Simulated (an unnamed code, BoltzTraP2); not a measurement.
## AgCl: deformation potentials from strained cells

Aim: how do the band edges of AgCl move and split under small strains?

Main program and level: unnamed code; DFT PBEsol, scalar-relativistic, plane waves, PAW.

The database entry behind the starting cell lists a pressure of 8.6 GPa, so it need not match the best structure at ambient conditions.

### 1. Starting point

It takes space group P2_1/m (No. 11, monoclinic). The conventional cell has a = 3.530 Å, b = 4.011 Å, c = 5.243 Å, α = 90.00°, β = 100.69°, γ = 90.00°. Nearest to Ag lie 6 Cl at 2.55 to 2.80 Å. Nearest to Cl lie 6 Ag at 2.55 to 2.80 Å. Farther neighbours and most contacts between anions are not listed.

### 2. The cell as tabulated

The cell keeps its given size, so that the results do not carry the functional's error in volume. The ions relax in it.

input.yaml

```yaml
crystal:
  lattice:
    - [3.53, 0.0, 0.0]
    - [0.0, 4.011, 0.0]
    - [-0.972551, 0.0, 5.152009]
  atoms:
    - { symbol: Ag, position: [0.157, 0.25, 0.21] }
    - { symbol: Ag, position: [0.843, 0.75, 0.79] }
    - { symbol: Cl, position: [0.308, 0.25, 0.705] }
    - { symbol: Cl, position: [0.692, 0.75, 0.295] }
kpoints:
  mp_grid: { grid: [8, 8, 6] }
hamiltonian:
  xc: pbesol
scf:
  occupations: { method: gaussian, width: 0.02 }
output:
  forces: true
  stress: true
  eigenvalues: true
  populations: true
  write_density: true
  write_potential: true
  elf: true
  volumetric_format: npy
relax:
  adjacent_minimum: "off"
  f_tol: 0.001
  max_steps: 60
```

Launch:

```console
dft run input.yaml --threads 2 --pin off --max-ram 5120MiB --backend cpu --events-out ev --progress --plain --runs-dir out
```

Numbers of over 12 decimals in the logs are rounded to 6 here.

What it wrote:

```text
[...]
atoms:
    - { symbol: Ag, position: [0.139322, 0.250000, 0.200160] }
    - { symbol: Ag, position: [0.860678, 0.750000, 0.799840] }
    - { symbol: Cl, position: [0.326715, 0.250000, 0.726184] }
    - { symbol: Cl, position: [0.673285, 0.750000, 0.273816] }
--- Löwdin populations: 4 sites ---
  site symbol       q [e]
     0     Ag     18.4375
     1     Ag     18.4375
     2     Cl      7.4478
     3     Cl      7.4478
  spilling = 0.004412 (of n_electrons = 52.000000)
[key lines of the parts left out:]
SCF converged after 6 iterations
Free energy (F): -17167.509928 eV
Fermi energy:    10.848661 eV
P = ⅓ Tr σ = 4.2017 GPa (42.017 kbar)
```

Wall time 32 s (2 threads of Intel Xeon Platinum 8375C at 2.90GHz (Ice Lake), shared host); peak memory 0.56 GiB; 63 s of CPU time.

Step by step:

```csv
step,energy less that of the first step (eV),largest force component (eV/Å)
1,0.0000,0.8418
2,-0.1053,0.1348
3,-0.1106,0.0776
4,-0.1141,0.0034
5,-0.1141,0.0035
6,-0.1141,0.0009
```

Forces are held to the 4 operations that the run works with; a distortion that breaks them can't arise in this run.

The atoms that moved most (Å):

```csv
atom,dx,dy,dz,length
Cl4,-0.045,0.000,-0.109,0.118
Cl3,0.045,0.000,0.109,0.118
Ag2,0.053,0.000,0.051,0.073
Ag1,-0.053,0.000,-0.051,0.073
```

The relaxed structure:

```xyz
4
Lattice="3.5300 0.0000 0.0000 0.0000 4.0110 0.0000 -0.9726 0.0000 5.1520" Properties=species:S:1:pos:R:3 pbc="T T T"
Ag    0.2971    1.0027    1.0312
Ag    2.2603    3.0082    4.1208
Cl    0.4471    1.0027    3.7413
Cl    2.1104    3.0082    1.4107
```

Numbers from this step:

| Property | Result |
| --- | --- |
| free energy | -17167.5099 eV |
| pressure | 4.202 GPa |
| energy per atom | -4291.8775 eV |
| volume per atom | 18.24 Å³ |
| VBM k | -0.5, 0, -0.5 |
| CBM k | 0, 0, 0 |
| gap on the ground-state mesh | 0.6241 eV |
| direct gap on the ground-state mesh | 2.280 eV |

The relaxation ends 29 meV an atom lower, with a largest force component of 9.4e-4 eV/Å.

### 3. Effective masses

The curvature is taken from levels at small steps around each extremum, in 13 directions and at two step lengths.

input.yaml

```yaml
crystal:
  lattice:
    - [3.53, 0.0, 0.0]
    - [0.0, 4.011, 0.0]
    - [-0.972551, 0.0, 5.152009]
  atoms:
    - { symbol: Ag, position: [0.1393215049, 0.25, 0.200159531] }
    - { symbol: Ag, position: [0.8606784951, 0.75, 0.799840469] }
    - { symbol: Cl, position: [0.3267147774, 0.25, 0.7261836176] }
    - { symbol: Cl, position: [0.6732852226, 0.75, 0.2738163824] }
kpoints:
  mp_grid: { grid: [8, 8, 6] }
hamiltonian:
  xc: pbesol
scf:
  occupations: { method: gaussian, width: 0.01 }
  n_extra_bands: 10
output:
  eigenvalues: true
  eigenstates:
    kpoints:
      - [0.0, 0.0, 0.0]
      - [0.004494536, 0.0, -0.00123829]
      - [0.0, 0.005106964, 0.0]
      - [0.0, 0.0, 0.006559742]
      - [0.003178117, 0.003611169, -0.000875604]
      - [0.003178117, -0.003611169, -0.000875604]
      - [0.003178117, 0.0, 0.003762834]
      - [0.003178117, 0.0, -0.005514041]
      [... 151 more points cut here ...]
checkpoint:
  read: start.run
  write: ck
  compress: false
  write_wavefunctions: false
  write_every: 100000
```

What it wrote:

```text
Warning: checkpoint.read: basis.xc_grid differs: saved 2, current 1 (points along each axis for each point of the dense box; where the key is left out runs that use forces, runs that use the stress, dielectric runs by a finite field, finite-displacement phonons, runs of phonons.displacement_patterns under a GGA or a meta-GGA, phonons by method: dfpt, dielectric runs by the response, runs on support functions, runs on [...]
[...]
--- Band table (eV; the first three rows and the last of 130) ---
  k-point 0: bands = [... 22 lower, 8.5221, 8.7818, 8.8705, 8.8810, 11.1607, 13.2167, 18.3084, 19.3398, ... 6 higher]
  k-point 1: bands = [... 22 lower, 8.4949, 8.7805, 8.9484, 9.1079, 11.7000, 13.4685, 18.2982, 19.0162, ... 6 higher]
  k-point 2: bands = [... 22 lower, 8.4257, 8.6748, 9.0974, 9.1846, 12.8852, 14.1098, 17.7443, 18.5664, ... 6 higher]
  k-point 129: bands = [... 22 lower, 8.5759, 8.5759, 9.1830, 9.1830, 14.2617, 14.2617, 18.2129, 18.2129, ... 6 higher]
[key lines of the parts left out:]
SCF converged after 2 iterations
Free energy (F): -17167.509929 eV
Fermi energy:    10.848663 eV
```

It took 8.5 s on 2 threads; peak memory 0.53 GiB.

This step gave:

- gap: 0.6241 eV
- least direct gap at the extrema: 2.280 eV

Principal masses from central differences at 0.008 and 0.03 1/Å; none where several bands meet, where no mass tensor could be fitted or where the gap at the point is too small for a parabola. Band extrema:

```csv
band,point,k1,k2,k3,valleys in the zone,degeneracy,E - E_VBM (eV),direct gap there (eV),m1 (m_e),m2 (m_e),m3 (m_e),DOS mass of one valley (m_e),conductivity mass (m_e),non-parabolicity (1/eV)
conduction,Γ,0,0,0,1,1,0.6241,2.28,0.234,0.235,0.293,0.252,0.251,-
valence,A,-0.5,0,-0.5,1,1,0,2.86,0.363,0.482,11.2,1.25,0.61,-
valence,Y,-0.5,0,0,1,1,-0.0488,3.917,-,-,-,-,-,-
```

The refined gap is 0.624 eV, within a few meV of the value on the ground-state mesh.

### 4. Strained cell: uniform, +0.5 %

Uniform scaling of the cell gives the volume potentials and the stiffness against it.

The cell differs from the one that the last finished run ended in (a 3.530 → 3.548 Å, b 4.011 → 4.031 Å, c 5.243 → 5.269 Å).

input.yaml

```yaml
crystal:
  lattice:
    - [3.54765, 0.0, 0.0]
    - [0.0, 4.031055, 0.0]
    - [-0.977413755, 0.0, 5.177769045]
  atoms:
    - { symbol: Ag, position: [0.1393215049, 0.25, 0.200159531] }
    - { symbol: Ag, position: [0.8606784951, 0.75, 0.799840469] }
    - { symbol: Cl, position: [0.3267147774, 0.25, 0.7261836176] }
    - { symbol: Cl, position: [0.6732852226, 0.75, 0.2738163824] }
kpoints:
  mp_grid: { grid: [6, 6, 4] }
hamiltonian:
  xc: pbesol
scf:
  occupations: { method: gaussian, width: 0.01 }
  n_extra_bands: 7
output:
  forces: true
  stress: true
  eigenvalues: true
  eigenstates: { kpoints: [[0.0, 0.0, 0.0], [0.5, 0.0, 0.5]] }
  write_potential: true
  volumetric_format: npy
relax:
  adjacent_minimum: "off"
  f_tol: 0.002
  max_steps: 30
```

What it wrote:

```text
[...]
Crystal: 4 atoms, lattice volume = 74.046 Å³
Basis set: ecut = 420 eV, 1427 PW (Γ), exchange–correlation on 48×54×72 points (8 copies of the dense FFT grid, shifted against one another)
Bands: 33, of which v1, the nominal top of the filled ones, is band 26 counted from 1 (25 counted from 0)
Symmetry: 4 space group operations
[...]
--- Relaxed structure (4 steps of the walk, 4 accepted, 0 SCFs on fresh bases) ---
  F+E_penalty+E_count = -17167.53431213 eV   max|allowed force component| = 1.278e-3 eV/Å
  atoms:
    - { symbol: Ag, position: [0.143207, 0.25, 0.200834] }
    - { symbol: Ag, position: [0.856793, 0.75, 0.799166] }
    - { symbol: Cl, position: [0.323143, 0.25, 0.726881] }
    - { symbol: Cl, position: [0.676857, 0.75, 0.273119] }
[key lines of the parts left out:]
SCF converged after 5 iterations
Free energy (F): -17167.534312 eV
Fermi energy:    10.566992 eV
P = ⅓ Tr σ = 3.0923 GPa (30.923 kbar)
```

Elapsed: 12 s, on 2 threads; peak memory 0.44 GiB; 22 s of CPU time.

Relaxation path:

```csv
step,energy less that of the first step (eV),largest force component (eV/Å)
1,0.0000,0.0206
2,-0.0003,0.0072
3,-0.0003,0.0044
4,-0.0003,0.0013
```

Forces are held to the 4 operations that the run works with; a distortion that breaks them can't arise in this run.

The atoms that moved most (Å):

```csv
atom,dx,dy,dz,length
Cl3,-0.013,0.000,0.004,0.014
Cl4,0.013,0.000,-0.004,0.014
Ag1,0.013,0.000,0.003,0.014
Ag2,-0.013,0.000,-0.003,0.014
```

Final coordinates:

```xyz
4
Lattice="3.5476 0.0000 0.0000 0.0000 4.0311 0.0000 -0.9774 0.0000 5.1778" Properties=species:S:1:pos:R:3 pbc="T T T"
Ag    0.3118    1.0078    1.0399
Ag    2.2585    3.0233    4.1379
Cl    0.4359    1.0078    3.7636
Cl    2.1343    3.0233    1.4141
```

A gap read on the k-mesh alone can miss the band edges.

From the run's Fermi level; bands 1 to 26 are filled. Levels at the listed points:

```csv
k1,k2,k3,band 24 (eV),band 25 (eV),band 26 (eV),band 27 (eV),band 28 (eV),band 29 (eV)
0,0,0,-2.042,-1.971,-1.962,0.3114,2.359,7.476
0.5,0,0.5,-0.8391,-0.446,-0.3114,2.583,4.286,5.598
```

The pressure is 3.09 GPa.

### 5. Strained cell: uniform, -0.5 %

The same strain reversed: the difference of the two runs gives the linear term.

The cell differs from the one that the last finished run ended in (a 3.548 → 3.512 Å, b 4.031 → 3.991 Å, c 5.269 → 5.217 Å).

input.yaml: that of step 4 with these lines changed.

```diff
@@ -2,5 +2,5 @@
   lattice:
-    - [3.54765, 0.0, 0.0]
-    - [0.0, 4.031055, 0.0]
-    - [-0.977413755, 0.0, 5.177769045]
+    - [3.51235, 0.0, 0.0]
+    - [0.0, 3.990945, 0.0]
+    - [-0.967688245, 0.0, 5.126248955]
   atoms:
```

What it wrote:

```text
[...]
Crystal: 4 atoms, lattice volume = 71.858 Å³
Basis set: ecut = 420 eV, 1405 PW (Γ), exchange–correlation on 48×54×72 points (8 copies of the dense FFT grid, shifted against one another)
Bands: 33, of which v1, the nominal top of the filled ones, is band 26 counted from 1 (25 counted from 0)
Symmetry: 4 space group operations
[...]
--- Relaxed structure (5 steps of the walk, 5 accepted, 0 SCFs on fresh bases) ---
  F+E_penalty+E_count = -17167.47667271 eV   max|allowed force component| = 1.347e-4 eV/Å
  atoms:
    - { symbol: Ag, position: [0.136037, 0.25, 0.199502] }
    - { symbol: Ag, position: [0.863963, 0.75, 0.800498] }
    - { symbol: Cl, position: [0.329919, 0.25, 0.725415] }
    - { symbol: Cl, position: [0.670081, 0.75, 0.274585] }
[key lines of the parts left out:]
SCF converged after 4 iterations
Free energy (F): -17167.476673 eV
Fermi energy:    11.137667 eV
P = ⅓ Tr σ = 5.4205 GPa (54.205 kbar)
```

It took 12 s on 2 threads; peak memory 0.45 GiB; 23 s of CPU time.

Relaxation path:

```csv
step,energy less that of the first step (eV),largest force component (eV/Å)
1,0.0000,0.0238
2,-0.0003,0.0076
3,-0.0003,0.0040
4,-0.0003,0.0025
5,-0.0003,0.0001
```

Forces are held to the 4 operations that the run works with; a distortion that breaks them can't arise in this run.

The atoms that moved most (Å):

```csv
atom,dx,dy,dz,length
Cl3,0.012,0.000,-0.004,0.013
Cl4,-0.012,0.000,0.004,0.013
Ag1,-0.011,0.000,-0.003,0.011
Ag2,0.011,0.000,0.003,0.011
```

Final coordinates:

```xyz
4
Lattice="3.5124 0.0000 0.0000 0.0000 3.9909 0.0000 -0.9677 0.0000 5.1262" Properties=species:S:1:pos:R:3 pbc="T T T"
Ag    0.2848    0.9977    1.0227
Ag    2.2599    2.9932    4.1036
Cl    0.4568    0.9977    3.7187
Cl    2.0878    2.9932    1.4076
```

From the run's Fermi level; bands 1 to 26 are filled. Levels at the listed points:

```csv
k1,k2,k3,band 24 (eV),band 25 (eV),band 26 (eV),band 27 (eV),band 28 (eV),band 29 (eV)
0,0,0,-2.096,-1.996,-1.969,0.3137,2.374,7.442
0.5,0,0.5,-0.9435,-0.461,-0.3137,2.511,4.33,5.556
```

The pressure is 5.42 GPa.

### 6. Strained cell: along x, +0.5 %

A stretch along x gives the potentials and stresses for that axis.

The cell differs from the one that the last finished run ended in (a 3.512 → 3.548 Å, b 3.991 → 4.011 Å, c 5.217 → 5.244 Å).

input.yaml: that of step 5 with these lines changed.

```diff
@@ -2,5 +2,5 @@
   lattice:
-    - [3.51235, 0.0, 0.0]
-    - [0.0, 3.990945, 0.0]
-    - [-0.967688245, 0.0, 5.126248955]
+    - [3.54765, 0.0, 0.0]
+    - [0.0, 4.011, 0.0]
+    - [-0.977413755, 0.0, 5.152009]
   atoms:
```

What it wrote:

```text
[...]
Crystal: 4 atoms, lattice volume = 73.311 Å³
Basis set: ecut = 420 eV, 1423 PW (Γ), exchange–correlation on 48×54×72 points (8 copies of the dense FFT grid, shifted against one another)
Bands: 33, of which v1, the nominal top of the filled ones, is band 26 counted from 1 (25 counted from 0)
Symmetry: 4 space group operations
[...]
--- Relaxed structure (4 steps of the walk, 4 accepted, 0 SCFs on fresh bases) ---
  F+E_penalty+E_count = -17167.51987521 eV   max|allowed force component| = 9.536e-4 eV/Å
  atoms:
    - { symbol: Ag, position: [0.141000, 0.250000, 0.200296] }
    - { symbol: Ag, position: [0.859000, 0.750000, 0.799704] }
    - { symbol: Cl, position: [0.325297, 0.250000, 0.726320] }
    - { symbol: Cl, position: [0.674703, 0.750000, 0.273680] }
[key lines of the parts left out:]
SCF converged after 5 iterations
Free energy (F): -17167.519875 eV
Fermi energy:    10.749751 eV
P = ⅓ Tr σ = 3.8470 GPa (38.470 kbar)
```

The job ended after 11 s (2 threads; peak memory 0.46 GiB).

Relaxation path:

```csv
step,energy less that of the first step (eV),largest force component (eV/Å)
1,0.0000,0.0068
2,0.0000,0.0024
3,0.0000,0.0031
4,0.0000,0.0010
```

The run keeps the 4 symmetry operations that it works with, so distortions that break them were not tested.

Final coordinates:

```cif
data_structure
_symmetry_space_group_name_H-M 'P 1'
_symmetry_Int_Tables_number 1
_cell_length_a 3.5476
_cell_length_b 4.0110
_cell_length_c 5.2439
_cell_angle_alpha 90.000
_cell_angle_beta 100.742
_cell_angle_gamma 90.000
_cell_volume 73.31
loop_
_atom_site_label
_atom_site_type_symbol
_atom_site_fract_x
_atom_site_fract_y
_atom_site_fract_z
_atom_site_occupancy
Ag1 Ag 0.14100 0.25000 0.20030 1
Ag2 Ag 0.85900 0.75000 0.79970 1
Cl3 Cl 0.32530 0.25000 0.72632 1
Cl4 Cl 0.67470 0.75000 0.27368 1
```

From the run's Fermi level; bands 1 to 26 are filled. Levels at the listed points:

```csv
k1,k2,k3,band 24 (eV),band 25 (eV),band 26 (eV),band 27 (eV),band 28 (eV),band 29 (eV)
0,0,0,-2.058,-1.971,-1.968,0.3176,2.386,7.45
0.5,0,0.5,-0.8692,-0.4573,-0.3176,2.558,4.32,5.601
```

First to last step the energy falls by 0.000 eV; the largest move, 0.006 Å, is that of Ag2 and 1 other atom alike.

### 7. Strained cell: along x, -0.5 %

The same strain reversed: the difference of the two runs gives the linear term.

The cell differs from the one that the last finished run ended in (a 3.548 → 3.512 Å; other edges change by under 0.2 %).

input.yaml: that of step 6 with these lines changed.

```diff
@@ -2,5 +2,5 @@
   lattice:
-    - [3.54765, 0.0, 0.0]
+    - [3.51235, 0.0, 0.0]
     - [0.0, 4.011, 0.0]
-    - [-0.977413755, 0.0, 5.152009]
+    - [-0.967688245, 0.0, 5.152009]
   atoms:
```

What it wrote:

```text
[...]
Crystal: 4 atoms, lattice volume = 72.582 Å³
Basis set: ecut = 420 eV, 1413 PW (Γ), exchange–correlation on 48×54×72 points (8 copies of the dense FFT grid, shifted against one another)
Bands: 33, of which v1, the nominal top of the filled ones, is band 26 counted from 1 (25 counted from 0)
Symmetry: 4 space group operations
[...]
--- Relaxed structure (3 steps of the walk, 3 accepted, 0 SCFs on fresh bases) ---
  F+E_penalty+E_count = -17167.49778846 eV   max|allowed force component| = 1.433e-3 eV/Å
  atoms:
    - { symbol: Ag, position: [0.138351, 0.25, 0.199892] }
    - { symbol: Ag, position: [0.861649, 0.750000, 0.800108] }
    - { symbol: Cl, position: [0.327773, 0.25, 0.725851] }
    - { symbol: Cl, position: [0.672227, 0.750000, 0.274149] }
[key lines of the parts left out:]
SCF converged after 5 iterations
Free energy (F): -17167.497788 eV
Fermi energy:    10.948212 eV
P = ⅓ Tr σ = 4.5786 GPa (45.786 kbar)
```

Wall time 12 s (2 threads); peak memory 0.45 GiB.

Hardly anything moved in the relaxation; the energy changed by under 0.2 meV an atom.

From the run's Fermi level; bands 1 to 26 are filled. Levels at the listed points:

```csv
k1,k2,k3,band 24 (eV),band 25 (eV),band 26 (eV),band 27 (eV),band 28 (eV),band 29 (eV)
0,0,0,-2.079,-1.987,-1.967,0.3074,2.351,7.47
0.5,0,0.5,-0.9264,-0.45,-0.3074,2.533,4.297,5.556
```

### 8. Strained cell: along y, +0.5 %

A stretch along y gives the potentials and stresses for that axis.

The cell differs from the one that the last finished run ended in (a 3.512 → 3.530 Å, b 4.011 → 4.031 Å).

input.yaml: that of step 7 with these lines changed.

```diff
@@ -2,5 +2,5 @@
   lattice:
-    - [3.51235, 0.0, 0.0]
-    - [0.0, 4.011, 0.0]
-    - [-0.967688245, 0.0, 5.152009]
+    - [3.53, 0.0, 0.0]
+    - [0.0, 4.031055, 0.0]
+    - [-0.972551, 0.0, 5.152009]
   atoms:
```

What it wrote:

```text
[...]
Crystal: 4 atoms, lattice volume = 73.311 Å³
Basis set: ecut = 420 eV, 1425 PW (Γ), exchange–correlation on 48×54×72 points (8 copies of the dense FFT grid, shifted against one another)
Bands: 33, of which v1, the nominal top of the filled ones, is band 26 counted from 1 (25 counted from 0)
Symmetry: 4 space group operations
[...]
--- Relaxed structure (3 steps of the walk, 3 accepted, 0 SCFs on fresh bases) ---
  F+E_penalty+E_count = -17167.51705198 eV   max|allowed force component| = 1.295e-3 eV/Å
  atoms:
    - { symbol: Ag, position: [0.139856, 0.250000, 0.200297] }
    - { symbol: Ag, position: [0.860144, 0.750000, 0.799703] }
    - { symbol: Cl, position: [0.325569, 0.250000, 0.726337] }
    - { symbol: Cl, position: [0.674431, 0.750000, 0.273663] }
[key lines of the parts left out:]
SCF converged after 5 iterations
Free energy (F): -17167.517052 eV
Fermi energy:    10.748353 eV
P = ⅓ Tr σ = 3.7965 GPa (37.965 kbar)
```

The job ended after 12 s (2 threads; peak memory 0.45 GiB).

From the run's Fermi level; bands 1 to 26 are filled. Levels at the listed points:

```csv
k1,k2,k3,band 24 (eV),band 25 (eV),band 26 (eV),band 27 (eV),band 28 (eV),band 29 (eV)
0,0,0,-2.046,-1.967,-1.951,0.3134,2.359,7.465
0.5,0,0.5,-0.8757,-0.4535,-0.3134,2.565,4.292,5.588
```

### 9. Strained cell: along y, -0.5 %

The opposite sign, so that central differences cancel the even orders.

The cell differs from the one that the last finished run ended in (b 4.031 → 3.991 Å).

input.yaml: that of step 8 with these lines changed.

```diff
@@ -3,3 +3,3 @@
     - [3.53, 0.0, 0.0]
-    - [0.0, 4.031055, 0.0]
+    - [0.0, 3.990945, 0.0]
     - [-0.972551, 0.0, 5.152009]
```

What it wrote:

```text
[...]
Crystal: 4 atoms, lattice volume = 72.582 Å³
Basis set: ecut = 420 eV, 1417 PW (Γ), exchange–correlation on 48×54×72 points (8 copies of the dense FFT grid, shifted against one another)
Bands: 33, of which v1, the nominal top of the filled ones, is band 26 counted from 1 (25 counted from 0)
Symmetry: 4 space group operations
[...]
--- Relaxed structure (3 steps of the walk, 3 accepted, 0 SCFs on fresh bases) ---
  F+E_penalty+E_count = -17167.50048057 eV   max|allowed force component| = 4.971e-4 eV/Å
  atoms:
    - { symbol: Ag, position: [0.139005, 0.250000, 0.199847] }
    - { symbol: Ag, position: [0.860995, 0.750000, 0.800153] }
    - { symbol: Cl, position: [0.327436, 0.250000, 0.725794] }
    - { symbol: Cl, position: [0.672564, 0.750000, 0.274206] }
[key lines of the parts left out:]
SCF converged after 5 iterations
Free energy (F): -17167.500481 eV
Fermi energy:    10.948981 eV
P = ⅓ Tr σ = 4.6307 GPa (46.307 kbar)
```

Wall time 7.9 s (2 threads); peak memory 0.46 GiB; 15 s of CPU time.

From the run's Fermi level; bands 1 to 26 are filled. Levels at the listed points:

```csv
k1,k2,k3,band 24 (eV),band 25 (eV),band 26 (eV),band 27 (eV),band 28 (eV),band 29 (eV)
0,0,0,-2.088,-1.986,-1.984,0.312,2.38,7.452
0.5,0,0.5,-0.9177,-0.453,-0.312,2.526,4.326,5.569
```

(Part 1 of 2 ends here.)

[Launcher and loader lines and one remark on files are left out of these logs.]

[Logs are printed without paths, hosts, clocks, repeated set-up lines and the standing remarks that a program may print on its own settings, such as how far it seeks lower states.]

[Hosts, paths, dates, database ids (printed as entryN), source tags and the programs' standing remarks are cut or masked in the printed files.]
